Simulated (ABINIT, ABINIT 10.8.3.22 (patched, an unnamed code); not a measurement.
**MgS (F-43m): G0W0 with ABINIT, start to end**

Wanted: ground state, empty states, screening and self-energy for MgS (F-43m).

Main program and level: ABINIT 10.8.3.22 (patched build); LDA and many-body steps on it, plane waves.

**1. Set-up**

Symmetry: F-43m, No. 216, cubic system. Conventional cell: a = 5.666 Å, b = 5.666 Å, c = 5.666 Å, α = 90.00°, β = 90.00°, γ = 90.00°. Nearest to Mg lie 4 S at 2.45 Å. S has 4 Mg at 2.45 Å nearest. Farther neighbours and most contacts between anions are not listed.

The cell and positions are those that the Materials Project relaxed with its own functionals (PBE, PBE+U or r2SCAN), kept fixed. This is not the form that MgS usually takes at ambient conditions.

**2. Ground state**

This step: ABINIT 10.8.3.22 (patched build); DFT, LDA, plane waves, norm-conserving pseudopotentials.

The ground-state density comes first.

run.abi reads:

```
acell 3*1.0 Angstrom
rprim 
  -0.000000000000 2.833120046800 2.833120046800
  2.833120046800 -0.000000000000 2.833120046800
  2.833120046800 2.833120046800 -0.000000000000
ntypat 2
znucl 12 16
natom 2
typat 1 2
xred 
  0.000000000000 0.000000000000 0.000000000000
  0.750000000000 0.750000000000 0.750000000000
pp_dirpath "pseudos"
pseudos "Mg.upf, S.upf"
ecut 38
ngkpt 6 6 6
nshiftk 1
shiftk 0 0 0
kptopt 1
chksymbreak 0
nband 13
occopt 1
tolvrs 1e-10
nstep 60
prtwf 0
optforces 0
optstress 0
indata_prefix "in"
outdata_prefix "out"
tmpdata_prefix "tmp"
```

Started as:

```
> abinit run.abi > log
```

Numbers of over 12 decimals in the logs are rounded to 6 here.

Log:

```text
.Version 10.8.3.22 of ABINIT. v10.8.2 released Aug 2026.

 Symmetries : space group F-4 3 m (#216); Bravais cF (face-center cubic)
================================================================================
 Values of the parameters that define the memory need of the present run
     intxc =       0    ionmov =       0      iscf =       7    lmnmax =       6
     lnmax =       6     mgfft =      45  mpssoang =       3    mqgrid =    3001
     natom =       2  nloc_mem =       1    nspden =       1   nspinor =       1
    nsppol =       1      nsym =      24    n1xccc =    2501    ntypat =       2
    occopt =       1   xclevel =       1
-    mband =          13        mffmem =           1         mkmem =          16
       mpw =        3455          nfft =       91125          nkpt =          16
================================================================================
  Rough estimation (10% accuracy) of disk space for files :
================================================================================

--------------------------------------------------------------------------------
------------- Echo of variables that govern the present computation ------------
--------------------------------------------------------------------------------
 -outvars: echo values of preprocessed input variables --------
            acell      1.8897261259E+00  1.8897261259E+00  1.8897261259E+00 Bohr

      chksymbreak           0
             ecut      3.80000000E+01 Hartree
-          fftalg         112

              ixc       -1012
              kpt      0.00000000E+00  0.00000000E+00  0.00000000E+00
                       1.66666667E-01  0.00000000E+00  0.00000000E+00
                       3.33333333E-01  0.00000000E+00  0.00000000E+00
                       5.00000000E-01  0.00000000E+00  0.00000000E+00
                       1.66666667E-01  1.66666667E-01  0.00000000E+00
                       3.33333333E-01  1.66666667E-01  0.00000000E+00
                       5.00000000E-01  1.66666667E-01  0.00000000E+00
                      -3.33333333E-01  1.66666667E-01  0.00000000E+00
                      -1.66666667E-01  1.66666667E-01  0.00000000E+00
   [... 5 further rows ...]
                      -3.33333333E-01  3.33333333E-01  1.66666667E-01
                      -3.33333333E-01  5.00000000E-01  1.66666667E-01
         kptrlatt        6    0    0      0    6    0      0    0    6
          kptrlen      4.54286774E+01
P           mkmem          16
            natom           2
            nband          13
            ngfft          45      45      45
             nkpt          16
            nstep          60
             nsym          24
           ntypat           2
              occ      2.000000  2.000000  2.000000  2.000000  2.000000  2.000000
                       2.000000  2.000000  0.000000  0.000000  0.000000  0.000000
                       0.000000
        optforces           0
        optstress           0
            prtwf           0
            rprim     -0.0000000000E+00  2.8331200468E+00  2.8331200468E+00
[...]
spgroup         216

           tolvrs      1.00000000E-10

             xred      0.0000000000E+00  0.0000000000E+00  0.0000000000E+00
[...]
znucl       12.00000   16.00000

================================================================================

 chkinp: Checking input parameters for consistency.

================================================================================
== DATASET  1 ==================================================================
-   mpi_nproc: 1, omp_nthreads: -1 (-1 if OMP is not activated)

--- !DatasetInfo
iteration_state: {dtset: 1, }
dimensions: {natom: 2, nkpt: 16, mband: 13, nsppol: 1, nspinor: 1, nspden: 1, mpw: 3455, }
cutoff_energies: {ecut:  38.0, pawecutdg:  -1.0, }
electrons: {nelect:   1.60000000E+01, charge:   0.00000000E+00, occopt:   1.00000000E+00, tsmear:   1.00000000E-02, }

 Real(R)+Recip(G) space primitive vectors, cartesian coordinates (Bohr,Bohr^-1):
 R(1)=  0.0000000  5.3538210  5.3538210  G(1)= -0.0933912  0.0933912  0.0933912
 R(2)=  5.3538210  0.0000000  5.3538210  G(2)=  0.0933912 -0.0933912  0.0933912
 R(3)=  5.3538210  5.3538210  0.0000000  G(3)=  0.0933912  0.0933912 -0.0933912
 Unit cell volume ucvol=  3.0691741E+02 bohr^3
 Angles (23,13,12)=  6.00000000E+01  6.00000000E+01  6.00000000E+01 degrees

 getcut: wavevector=  0.0000  0.0000  0.0000  ngfft=  45  45  45
         ecut(hartree)=     38.000   => boxcut(ratio)=   2.09419

--- Pseudopotential description ------------------------------------------------
- Mg Generated using ONCVPSP code by D. R. Hamann
- 12.00000  10.00000  180309                  znucl, zion, pspdat
12 -1012 1 -1 1510                            pspcod,pspxc,lmax,lloc,mmax
     nproj     2     2     0
  pspatm : epsatm=    9.23542517
         --- l  ekb(1:nproj) -->
[...]
pspatm: atomic psp has been read  and splines computed

- S Generated using ONCVPSP code by D. R. Hamann
- 16.00000   6.00000  180309                  znucl, zion, pspdat
12 -1012 2 -1 1132                            pspcod,pspxc,lmax,lloc,mmax
     nproj     2     2     2
  pspatm : epsatm=    8.64647033
         --- l  ekb(1:nproj) -->
[...]
2   -2.858321   -0.603195
 pspatm: atomic psp has been read  and splines computed

   2.86110328E+02                                ecore*ucvol(ha*bohr**3)
--------------------------------------------------------------------------------

_setup2: Arith. and geom. avg. npw (full set) are    3431.949    3431.921

================================================================================

--- !BeginCycle
iteration_state: {dtset: 1, }
solver: {iscf: 7, nstep: 60, nline: 4, wfoptalg: 0, }
tolerances: {tolvrs: 1.00E-10, }

     iter   Etot(hartree)      deltaE(h)  residm     vres2
 ETOT  1  -70.396311550654    -7.040E+01 1.011E-01 2.069E+02
 ETOT  2  -70.440257941984    -4.395E-02 1.557E-02 1.732E+01
 ETOT  3  -70.442453506449    -2.196E-03 2.160E-03 2.767E-01
 ETOT  4  -70.442471168894    -1.766E-05 5.317E-04 8.459E-03
 ETOT  5  -70.442471434127    -2.652E-07 4.808E-04 1.079E-03
 ETOT  6  -70.442471628755    -1.946E-07 7.718E-05 3.080E-05
 ETOT  7  -70.442471629280    -5.247E-10 8.419E-05 8.962E-07
 ETOT  8  -70.442471629431    -1.511E-10 1.145E-05 9.740E-09
 ETOT  9  -70.442471629426     4.817E-12 1.740E-05 1.812E-10
 ETOT 10  -70.442471629426     6.821E-13 2.122E-06 5.488E-13

 At SCF step   10       vres2   =  5.49E-13 < tolvrs=  1.00E-10 =>converged.

--- !ResultsGS
iteration_state: {dtset: 1, }
comment   : Summary of ground state results
lattice_vectors:
- [ -0.0000000,   5.3538210,   5.3538210, ]
- [  5.3538210,  -0.0000000,   5.3538210, ]
- [  5.3538210,   5.3538210,  -0.0000000, ]
lattice_lengths: [   7.57145,    7.57145,    7.57145, ]
lattice_angles: [ 60.000,  60.000,  60.000, ] # degrees, (23, 13, 12)
lattice_volume:   3.0691741E+02
convergence: {deltae:  6.821E-13, res2:  5.488E-13, residm:  2.122E-06, diffor:  0.000E+00, }
etotal    :  -7.04424716E+01
entropy   :   0.00000000E+00
fermie    :   4.79460379E-02
cartesian_stress_tensor: null
pressure_GPa: null
xred      :
- [  0.0000E+00,   0.0000E+00,   0.0000E+00, Mg]
- [  7.5000E-01,   7.5000E-01,   7.5000E-01,  S]
cartesian_forces: null
force_length_stats: {min: null, max: null, mean: null, }

 Integrated electronic density in atomic spheres:
 ------------------------------------------------
 Atom  Sphere_radius  Integrated_density
    1        2.00000          8.32395751
    2        2.00000          3.94228617
================================================================================

 ----iterations are completed or convergence reached----

 Mean square residual over all n,k,spin=   10.529E-09; max=  21.224E-07
 reduced coordinates (array xred) for    2 atoms
       0.000000000000      0.000000000000      0.000000000000
       0.750000000000      0.750000000000      0.750000000000
 rms dE/dt=  0.0000E+00; max dE/dt=  0.0000E+00; dE/dt below (all hartree)
    1       0.000000000000      0.000000000000      0.000000000000
    2       0.000000000000      0.000000000000      0.000000000000

 cartesian coordinates (angstrom) at end:
    1      0.000000     0.000000     0.000000
    2      4.249680     4.249680     4.249680
 length scales=  1.889726125908  1.889726125908  1.889726125908 bohr
              =  1.000000000000  1.000000000000  1.000000000000 angstroms
 prteigrs : about to open file out_EIG
 Fermi (or HOMO) energy (hartree) =   0.04795   Average Vxc (hartree)=  -0.32845
 Eigenvalues (hartree) for nkpt=  16  k points:
 kpt#   1, nband= 13, wtk=  0.00463, kpt=  0.0000  0.0000  0.0000 (reduced coord)
  -2.63992   -1.44285   -1.44285   -1.44285   -0.36548    0.04795    0.04795    0.04795
   0.16427    0.33226    0.33226    0.33226    0.44110
 prteigrs : prtvol=0 or 1, do not print more k-points.

--- !EnergyTerms
iteration_state     : {dtset: 1, }
comment             : Components of total free energy in Hartree
kinetic             :  3.77096612733453E+01
hartree             :  2.54303168411525E+01
xc                  : -1.08903750417185E+01
Ewald energy        : -3.36102739744023E+01
psp_core            :  9.32206241276183E-01
local_psp           : -7.33743636135290E+01
non_local_psp       : -1.66396433555500E+01
total_energy        : -7.04424716294257E+01
total_energy_eV     : -1.91683730362986E+03
band_energy         : -1.46365449291939E+01

== END DATASET(S) ==============================================================
================================================================================

 -outvars: echo values of variables after computation  --------
           etotal     -7.0442471629E+01
            nband          13
             nkpt          16
          spgroup         216
 [... the other variables as echoed above ...]

 Calculation completed.
```

Run time: 18 s. Hardware: 1 MPI rank of Arm Neoverse V2, shared host; peak memory 0.08 GiB.

This step gave:

* total energy: -1916.8373 eV
* gap: 3.165 eV
* k of the valence top: 0, 0, 0
* k of the conduction bottom: 0, 0, 0
* least direct gap: 3.165 eV

The gap is direct, at Γ.

(Continued in part 2 of 3.)

[Paths, hosts, dates, memory and timing lines, banners, echoed tables and standing remarks are left out of the program output.]

[Logs are printed without paths, hosts, clocks, repeated set-up lines and the standing remarks that a program may print on its own settings, such as how far it seeks lower states.]

[Runs of the session that timed out or met a known fault of the program may be left out.]

[Hosts, paths, dates, database ids (printed as entryN), source tags and the programs' standing remarks are cut or masked in the printed files.]

[G0W0 gaps are taken among the corrected bands and points alone; a level outside them can change the order at an edge.]

[Where the unnamed code stands beside ABINIT at settings called matched, ABINIT's density can come from a denser mesh and the files from another edition; pairs whose starting gaps differed by over 0.03 eV were left out, so agreement reads better than it is.]
